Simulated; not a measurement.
## Collinear magnetic orders of CrO2

Does CrO2 prefer parallel or opposed moments?

Method: PBEsol with U = 3.5 eV on Cr d; plane-wave spin-polarised DFT, collinear, default PAW files, self-consistent single point.

Report form: the programs' logs are mostly left out.

## (1) Starting point

Symmetry: P4_2/mnm, No. 136, tetragonal system. The conventional cell has a = 4.421 Å, b = 4.421 Å, c = 2.917 Å, α = 90.00°, β = 90.00°, γ = 90.00°. Nearest to Cr lie 6 O at 1.88 to 1.92 Å. O has 3 Cr at 1.88 to 1.92 Å nearest. Farther neighbours and most contacts between anions are not listed.

## (2) Run 1 (ferro ++)

The density is converged from the given moments; the state reached depends on that start.

All moments start parallel, the simplest order.

input.yaml

```yaml
crystal:
  lattice:
    - [4.421, 0.0, 0.0]
    - [0.0, 4.421, 0.0]
    - [0.0, 0.0, 2.917]
  atoms:
    - { symbol: Cr, position: [0.0, 0.0, 0.0], spin: 3.0 }
    - { symbol: Cr, position: [0.5, 0.5, 0.5], spin: 3.0 }
    - { symbol: O, position: [0.301, 0.301, 0.0] }
    - { symbol: O, position: [0.199, 0.801, 0.5] }
    - { symbol: O, position: [0.699, 0.699, 0.0] }
    - { symbol: O, position: [0.801, 0.199, 0.5] }
magnetization:
  spin_polarized: true
kpoints:
  mp_grid: { grid: [8, 8, 10] }
hamiltonian:
  xc: pbesol
  hubbard: { sites: [{ species: Cr, l: d, u_eff: 3.5 }] }
scf:
  occupations: { method: fermi_dirac, width: 0.1 }
checkpoint:
  write: ground.run
  compress: false
  write_wavefunctions: false
  write_every: 100000
```

Started as:

```console
$ dft run input.yaml --threads 4 --pin off --max-ram 15360MiB --backend cpu --events-out ev --progress --plain --runs-dir out
```

Wall time 7.9 s (4 threads of Arm Neoverse V2, shared host); peak memory 0.61 GiB.

Site moment by atom:

| atom | site moment (μB) |
| --- | --- |
| Cr1 | 1.98 |
| Cr2 | 1.98 |
| O3 | -0.22 |
| O4 | -0.22 |
| O5 | -0.22 |
| O6 | -0.22 |

The run ends ferromagnetic, with moments up to 1.98 μB.

## (3) Start 2: antiferro +−

Now an order with opposed moments, at the same cutoff and smearing.

The shells start from the occupation matrices of the lowest run so far, in the hope that the orders share one orbital state.

input.yaml

```yaml
crystal:
  lattice:
    - [4.421, 0.0, 0.0]
    - [0.0, 4.421, 0.0]
    - [0.0, 0.0, 2.917]
  atoms:
    - { symbol: Cr, position: [0.0, 0.0, 0.0], spin: 3.0 }
    - { symbol: Cr, position: [0.5, 0.5, 0.5], spin: -3.0 }
    - { symbol: O, position: [0.301, 0.301, 0.0] }
    - { symbol: O, position: [0.199, 0.801, 0.5] }
    - { symbol: O, position: [0.699, 0.699, 0.0] }
    - { symbol: O, position: [0.801, 0.199, 0.5] }
magnetization:
  spin_polarized: true
kpoints:
  mp_grid: { grid: [8, 8, 10] }
hamiltonian:
  xc: pbesol
  hubbard:
    occupation_matrices:
      a0_more:
        matrix:
          - [0.8132, 0.0, 0.0, 0.0, 0.252]
          - [0.0, 0.6378, 0.2378, 0.0, 0.0]
          - [0.0, 0.2378, 0.6378, 0.0, 0.0]
          - [0.0, 0.0, 0.0, 0.6882, 0.0]
          - [0.252, 0.0, 0.0, 0.0, 0.5948]
      a0_less:
        matrix:
          - [0.1477, 0.0, 0.0, 0.0, -0.0923]
          - [0.0, 0.2039, -0.0827, 0.0, 0.0]
          - [0.0, -0.0827, 0.2039, 0.0, 0.0]
          - [0.0, 0.0, 0.0, 0.1331, 0.0]
          - [-0.0923, 0.0, 0.0, 0.0, 0.2316]
      a1_more:
        matrix:
          - [0.8132, 0.0, 0.0, 0.0, -0.252]
          - [0.0, 0.6378, -0.2378, 0.0, 0.0]
          - [0.0, -0.2378, 0.6378, 0.0, 0.0]
          - [0.0, 0.0, 0.0, 0.6882, 0.0]
          - [-0.252, 0.0, 0.0, 0.0, 0.5948]
      a1_less:
        matrix:
          - [0.1477, 0.0, 0.0, 0.0, 0.0923]
          - [0.0, 0.2039, 0.0827, 0.0, 0.0]
          - [0.0, 0.0827, 0.2039, 0.0, 0.0]
          - [0.0, 0.0, 0.0, 0.1331, 0.0]
          - [0.0923, 0.0, 0.0, 0.0, 0.2316]
    sites:
      - { site: 0, l: d, u_eff: 3.5, starting_ns: [{ spin: up, occupation_matrix: a0_more }, { spin: down, occupation_matrix: a0_less }] }
      - { site: 1, l: d, u_eff: 3.5, starting_ns: [{ spin: up, occupation_matrix: a1_less }, { spin: down, occupation_matrix: a1_more }] }
scf:
  occupations: { method: fermi_dirac, width: 0.1 }
  lower_state_search: "off"
checkpoint:
  write: ground.run
  compress: false
  write_wavefunctions: false
  write_every: 100000
```

It took 9.4 s on 4 threads; peak memory 0.69 GiB.

Site moment by atom:

| atom | site moment (μB) |
| --- | --- |
| Cr1 | 1.75 |
| Cr2 | -1.75 |
| O3 | 0.01 |
| O4 | -0.01 |
| O5 | 0.01 |
| O6 | -0.01 |

The run ends antiferromagnetic, with moments up to 1.75 μB, 93.3 meV an atom above the first run in free energy.

## (4) Run 3 (antiferro q=(0,1/2,0) +−+−)

Wavevectors q are in fractions of the reciprocal vectors of the first cell as typed.

To compare like with like, the orbital state of the lowest run so far is carried over.

The cell is doubled to 12 atoms to hold this order.

input.yaml, as its differences from that of step 3:

```diff
@@ -3,3 +3,3 @@
     - [4.421, 0.0, 0.0]
-    - [0.0, 4.421, 0.0]
+    - [0.0, 8.842, 0.0]
     - [0.0, 0.0, 2.917]
@@ -7,7 +7,13 @@
     - { symbol: Cr, position: [0.0, 0.0, 0.0], spin: 3.0 }
-    - { symbol: Cr, position: [0.5, 0.5, 0.5], spin: -3.0 }
-    - { symbol: O, position: [0.301, 0.301, 0.0] }
-    - { symbol: O, position: [0.199, 0.801, 0.5] }
-    - { symbol: O, position: [0.699, 0.699, 0.0] }
-    - { symbol: O, position: [0.801, 0.199, 0.5] }
+    - { symbol: Cr, position: [0.0, 0.5, 0.0], spin: -3.0 }
+    - { symbol: Cr, position: [0.5, 0.25, 0.5], spin: 3.0 }
+    - { symbol: Cr, position: [0.5, 0.75, 0.5], spin: -3.0 }
+    - { symbol: O, position: [0.301, 0.1505, 0.0] }
+    - { symbol: O, position: [0.301, 0.6505, 0.0] }
+    - { symbol: O, position: [0.199, 0.4005, 0.5] }
+    - { symbol: O, position: [0.199, 0.9005, 0.5] }
+    - { symbol: O, position: [0.699, 0.3495, 0.0] }
+    - { symbol: O, position: [0.699, 0.8495, 0.0] }
+    - { symbol: O, position: [0.801, 0.0995, 0.5] }
+    - { symbol: O, position: [0.801, 0.5995, 0.5] }
 magnetization:
@@ -15,3 +21,3 @@
 kpoints:
-  mp_grid: { grid: [8, 8, 10] }
+  mp_grid: { grid: [8, 4, 10] }
 hamiltonian:
@@ -50,3 +56,5 @@
       - { site: 0, l: d, u_eff: 3.5, starting_ns: [{ spin: up, occupation_matrix: a0_more }, { spin: down, occupation_matrix: a0_less }] }
-      - { site: 1, l: d, u_eff: 3.5, starting_ns: [{ spin: up, occupation_matrix: a1_less }, { spin: down, occupation_matrix: a1_more }] }
+      - { site: 1, l: d, u_eff: 3.5, starting_ns: [{ spin: up, occupation_matrix: a0_less }, { spin: down, occupation_matrix: a0_more }] }
+      - { site: 2, l: d, u_eff: 3.5, starting_ns: [{ spin: up, occupation_matrix: a1_more }, { spin: down, occupation_matrix: a1_less }] }
+      - { site: 3, l: d, u_eff: 3.5, starting_ns: [{ spin: up, occupation_matrix: a1_less }, { spin: down, occupation_matrix: a1_more }] }
 scf:
```

Run time: 25 s. Hardware: 4 threads; peak memory 1.2 GiB.

Site moment by atom:

| atom | site moment (μB) |
| --- | --- |
| Cr1 | 1.89 |
| Cr2 | -1.89 |
| Cr3 | 1.89 |
| Cr4 | -1.89 |
| O5 | -0.24 |
| O6 | 0.24 |
| O7 | 0.04 |
| O8 | -0.04 |
| O9 | -0.04 |
| O10 | 0.04 |
| O11 | -0.24 |
| O12 | 0.24 |

The run ends antiferromagnetic, with moments up to 1.89 μB, 44.8 meV an atom above the first run in free energy.

## (5) Order 4, typed as antiferro q=(0,0,1/2) +−+−

To compare like with like, the orbital state of the lowest run so far is carried over.

This order needs a doubled cell of 12 atoms.

This run holds the same structure in another cell (b 8.842 → 4.421 Å, c 2.917 → 5.834 Å).

input.yaml, the sections that differ from step 4:

```yaml
crystal:
  lattice:
    - [4.421, 0.0, 0.0]
    - [0.0, 4.421, 0.0]
    - [0.0, 0.0, 5.834]
  atoms:
    - { symbol: Cr, position: [0.0, 0.0, 0.0], spin: 3.0 }
    - { symbol: Cr, position: [0.0, 0.0, 0.5], spin: -3.0 }
    - { symbol: Cr, position: [0.5, 0.5, 0.25], spin: 3.0 }
    - { symbol: Cr, position: [0.5, 0.5, 0.75], spin: -3.0 }
    - { symbol: O, position: [0.301, 0.301, 0.0] }
    - { symbol: O, position: [0.301, 0.301, 0.5] }
    - { symbol: O, position: [0.199, 0.801, 0.25] }
    - { symbol: O, position: [0.199, 0.801, 0.75] }
    - { symbol: O, position: [0.699, 0.699, 0.0] }
    - { symbol: O, position: [0.699, 0.699, 0.5] }
    - { symbol: O, position: [0.801, 0.199, 0.25] }
    - { symbol: O, position: [0.801, 0.199, 0.75] }
kpoints:
  mp_grid: { grid: [8, 8, 5] }
# magnetization, hamiltonian, scf, checkpoint: as in step 4
```

Run time: 13 s. Hardware: 4 threads; peak memory 0.81 GiB.

The run ends antiferromagnetic, with moments up to 1.82 μB, 71.8 meV an atom above the first run in free energy.

## (6) Start 5: antiferro q=(1/2,1/2,1/2) +−+−

The shells start from the occupation matrices of the lowest run so far, in the hope that the orders share one orbital state.

This order needs a doubled cell of 12 atoms.

This run holds the same structure in another cell (a 4.421 → 8.842 Å, b 4.421 → 6.252 Å, c 5.834 → 5.297 Å, α 90.0 → 53.8°, β 90.0 → 33.4°, γ 90.0 → 45.0°).

input.yaml, the sections that differ from step 5:

```yaml
crystal:
  lattice:
    - [8.842, 0.0, 0.0]
    - [4.421, 4.421, 0.0]
    - [4.421, 0.0, 2.917]
  atoms:
    - { symbol: Cr, position: [0.0, 0.0, 0.0], spin: 3.0 }
    - { symbol: Cr, position: [0.5, 0.0, 0.0], spin: -3.0 }
    - { symbol: Cr, position: [0.75, 0.5, 0.5], spin: 3.0 }
    - { symbol: Cr, position: [0.25, 0.5, 0.5], spin: -3.0 }
    - { symbol: O, position: [0.0, 0.301, 0.0] }
    - { symbol: O, position: [0.5, 0.301, 0.0] }
    - { symbol: O, position: [0.449, 0.801, 0.5] }
    - { symbol: O, position: [0.949, 0.801, 0.5] }
    - { symbol: O, position: [0.0, 0.699, 0.0] }
    - { symbol: O, position: [0.5, 0.699, 0.0] }
    - { symbol: O, position: [0.051, 0.199, 0.5] }
    - { symbol: O, position: [0.551, 0.199, 0.5] }
kpoints:
  mp_grid: { grid: [7, 7, 14] }
# magnetization, hamiltonian, scf, checkpoint: as in step 5
```

Wall time 22 s (4 threads); peak memory 1.2 GiB.

The run ends antiferromagnetic, with moments up to 1.81 μB, 69.5 meV an atom above the first run in free energy.

## (7) Order 6, typed as antiferro q=(0,1/2,1/2) +−+−

To compare like with like, the orbital state of the lowest run so far is carried over.

The cell is doubled to 12 atoms to hold this order.

This run holds the same structure in another cell (a 8.842 → 4.421 Å, b 6.252 → 8.842 Å, α 53.8 → 33.4°, β 33.4 → 90.0°, γ 45.0 → 90.0°).

input.yaml, the sections that differ from step 6:

```yaml
crystal:
  lattice:
    - [4.421, 0.0, 0.0]
    - [0.0, 8.842, 0.0]
    - [0.0, 4.421, 2.917]
  atoms:
    - { symbol: Cr, position: [0.0, 0.0, 0.0], spin: 3.0 }
    - { symbol: Cr, position: [0.0, 0.5, 0.0], spin: -3.0 }
    - { symbol: Cr, position: [0.5, 0.0, 0.5], spin: 3.0 }
    - { symbol: Cr, position: [0.5, 0.5, 0.5], spin: -3.0 }
    - { symbol: O, position: [0.301, 0.1505, 0.0] }
    - { symbol: O, position: [0.301, 0.6505, 0.0] }
    - { symbol: O, position: [0.199, 0.1505, 0.5] }
    - { symbol: O, position: [0.199, 0.6505, 0.5] }
    - { symbol: O, position: [0.699, 0.3495, 0.0] }
    - { symbol: O, position: [0.699, 0.8495, 0.0] }
    - { symbol: O, position: [0.801, 0.8495, 0.5] }
    - { symbol: O, position: [0.801, 0.3495, 0.5] }
kpoints:
  mp_grid: { grid: [7, 6, 10] }
# magnetization, hamiltonian, scf, checkpoint: as in step 6
```

It took 25 s on 4 threads; peak memory 1.7 GiB; 94 s of CPU time.

The run ends antiferromagnetic, with moments up to 1.81 μB, 70.6 meV an atom above the first run in free energy.

## (8) Ranking

Lowest of the starts tried; no proof of the ground state. Ranking, by row:

| typed order | final state | order kept | energy over the lowest (meV an atom) | energy (meV a magnetic atom) | largest moment (μB) | net moment (μB a cell) | atoms |
| --- | --- | --- | --- | --- | --- | --- | --- |
| ferro ++ | ferromagnetic | yes | 0 | 0 | 1.976 | 4 | 6 |
| antiferro q=(0,1/2,0) +-+- | antiferromagnetic | yes | 44.83 | 134.5 | 1.894 | 0 | 12 |
| antiferro q=(1/2,1/2,1/2) +-+- | antiferromagnetic | yes | 69.48 | 208.5 | 1.814 | 0 | 12 |
| antiferro q=(0,1/2,1/2) +-+- | antiferromagnetic | yes | 70.63 | 211.9 | 1.814 | 0 | 12 |
| antiferro q=(0,0,1/2) +-+- | antiferromagnetic | yes | 71.85 | 215.5 | 1.818 | 0 | 12 |
| antiferro +- | antiferromagnetic | yes | 93.34 | 280 | 1.749 | 0 | 6 |

## (9) Do the couplings give these energies?

Couplings from a run on the lowest state (constrained moments), the nearest shells, then any above a tenth of the largest J:

| pair | distance (Å) | mean J (meV) | range within the shell (meV) |
| --- | --- | --- | --- |
| Cr–Cr | 2.92 | 18.0 | 0 |
| Cr–Cr | 3.45 | 14.7 | 0 |
| Cr–Cr | 4.42 | 1.44 | 0 |
| Cr–Cr | 5.30 | 0.863 | 0 |
| Cr–Cr | 5.38 | -0.155 | 0 |
| Cr–Cr | 5.83 | -0.532 | 0 |
| Cr–Cr | 6.25 | -0.784 | 0.36 |
| Cr–Cr | 6.90 | -0.0317 | 0.030 |

With E = −Σ J e·e over ordered pairs, summed pair by pair out to 10.68 Å, the orders cost (meV a magnetic atom):

| typed order | self-consistent | from the couplings |
| --- | --- | --- |
| ferro ++ | 0.0 | 0.0 |
| antiferro q=(0,1/2,0) +-+- | 134.5 | 123.5 |
| antiferro q=(1/2,1/2,1/2) +-+- | 208.5 | 199.6 |
| antiferro q=(0,1/2,1/2) +-+- | 211.9 | 196.1 |
| antiferro q=(0,0,1/2) +-+- | 215.5 | 201.7 |
| antiferro +- | 280.0 | 233.0 |

## (10) Summary of results

| Item | Value |
| --- | --- |
| lowest state found | ferromagnetic (typed ferro ++) |
| largest site moment in that state | 1.98 μB |
| net moment a cell in that state | 4 μB |
| next state | antiferromagnetic, 135 meV a magnetic atom higher |

Of the runs that finished, the ferromagnetic state from the start «ferro ++» lies lowest, with moments up to 1.98 μB, 135 meV a magnetic atom below the next, an antiferromagnetic state. The couplings rank the orders otherwise than the self-consistent runs; why was not tested.

To bear in mind: The k meshes of the cells are not all equivalent, which blurs small differences. Only free energies at a smearing of 0.1 eV are compared; with states at the Fermi level the differences shift at zero width. Only 6 distinct end states were reached, which is no proof of the ground state: further patterns and wavevectors are not in the ranking. The cell is a database entry; whether it is the phase that this substance takes at low temperature was not checked, so the results belong to this structure alone. This state has no gap, for one spin at least. Whether the real crystal is a metal was not checked: correlation or a distortion that this level or cell lacks can open a gap in such compounds, and a U can create order in a metal.

[Logs and program files are shortened in this print: banners, set-up blocks, solver, clock and traceback lines can be left out without a mark of their own.]

[Logs are printed without paths, hosts, clocks, repeated set-up lines and the standing remarks that a program may print on its own settings, such as how far it seeks lower states.]

[Hosts, paths, dates, database ids (printed as entryN), source tags and the programs' standing remarks are cut or masked in the printed files.]

[Where a cell is said to come from a database of computed structures, the database is the Materials Project.]
